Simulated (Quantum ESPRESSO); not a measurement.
The Y L₃ edge of atom 1 in YN (Fm-3m), with 6 N at 2.44 Å (octahedral, site symmetry m-3m), was computed in 2 ways: excited-electron core hole (neutral cell) and no core hole. Program and functional: Quantum ESPRESSO XSpectra, PBE, Lorentzian half width 0.75 eV up to 4 eV, rising linearly to 1.75 eV at 25 eV (not a setting of the program: the run's 0.4 eV curve was folded afterwards with a further Lorentzian); cells of 2 and 12 atoms (the run without a hole in the smaller).

Each run is counted from its own lowest empty level or Fermi level and scaled to a mean of 1 over its first 20 eV.

```csv
E (eV),run 1,run 2
-2.0,0.08,0.20
-1.4,0.09,0.28
-0.8,0.11,0.42
-0.2,0.15,0.73
0.4,0.19,1.23
1.0,0.27,1.75
1.6,0.37,1.80
2.2,0.49,1.94
2.8,0.65,2.35
3.4,0.82,2.93
4.0,1.01,3.29
4.6,1.28,2.57
5.2,1.56,1.79
5.8,1.98,1.33
6.4,2.32,1.00
7.0,2.47,0.77
7.6,2.41,0.65
8.2,2.04,0.58
8.8,1.70,0.52
9.4,1.52,0.48
10.0,1.36,0.46
10.6,1.14,0.46
11.2,0.91,0.46
11.8,0.77,0.49
12.4,0.70,0.55
13.0,0.68,0.58
13.6,0.70,0.54
14.2,0.73,0.47
14.8,0.73,0.42
15.4,0.66,0.39
16.0,0.59,0.38
16.6,0.53,0.40
17.2,0.49,0.45
17.8,0.49,0.51
18.4,0.52,0.54
19.0,0.56,0.52
19.6,0.61,0.49
20.2,0.64,0.46
20.8,0.62,0.45
21.4,0.59,0.45
22.0,0.57,0.44
22.6,0.56,0.44
23.2,0.55,0.46
23.8,0.53,0.50
24.4,0.53,0.54
25.0,0.55,0.56
25.6,0.59,0.56
26.2,0.63,0.54
26.8,0.65,0.50
27.4,0.64,0.45
28.0,0.61,0.42
28.6,0.57,0.41
29.2,0.52,0.41
29.8,0.49,0.43
30.4,0.47,0.46
31.0,0.47,0.50
31.6,0.48,0.53
```

Which run is which?

Run 1: no core hole (area from −2 to 6 eV 5.2, main maxima 7.2 eV (2.48), 14.4 eV (0.74), 20.2 eV (0.64) and 27.0 eV (0.65)). Run 2: excited-electron core hole (neutral cell) (area from −2 to 6 eV 13.4, main maxima 3.9 eV (3.32), 13.0 eV (0.58), 18.4 eV (0.54) and 25.4 eV (0.57)). With each curve scaled to its own mean, the area from −2 to 6 eV with the hole is 13.4 against 5.2, and the centre of weight from −1 to 20 eV moves by -2.7 eV: the hole pulls the absorber's empty states down.

Measured cost of this study's runs, whether or not they are used above (PBE, YN, cutoff 44 Ry), all on 4 MPI ranks of Arm Neoverse V1, shared host:

| program | run | atoms | k-mesh | core hole | wall time |
| --- | --- | --- | --- | --- | --- |
| Quantum ESPRESSO's pw.x | SCF | 2 | 9×9×9 | – | 4.3 s |
| Quantum ESPRESSO's xspectra.x | absorption spectrum | 2 | 8×8×8 | – | 47 s |
| Quantum ESPRESSO's pw.x | SCF | 12 | 5×5×5 | XCH | 1.9 min |
| Quantum ESPRESSO's xspectra.x | absorption spectrum | 12 | 5×4×5 | XCH | 9.9 min |

Each time is that of one step. Some steps read the files of earlier runs, which need not all be listed here.

[Banner, clock and machine lines of the logs are left out without a mark of their own.]

[Logs are printed without paths, hosts, clocks, repeated set-up lines and the standing remarks that a program may print on its own settings, such as how far it seeks lower states.]

[Hosts, paths, dates, database ids (printed as entryN), source tags and the programs' standing remarks are cut or masked in the printed files.]

[Lists of maxima count a maximum above −3 eV only where it reaches 4 % of the highest in the window and stands out from its surroundings by 2 % of it (1.5 % where it reaches 55 %); shoulders and weaker maxima are passed over, and of the rest the first, up to two pre-edge ones and the few strongest are named.]

[This study's Quantum ESPRESSO runs used version 7.5.]
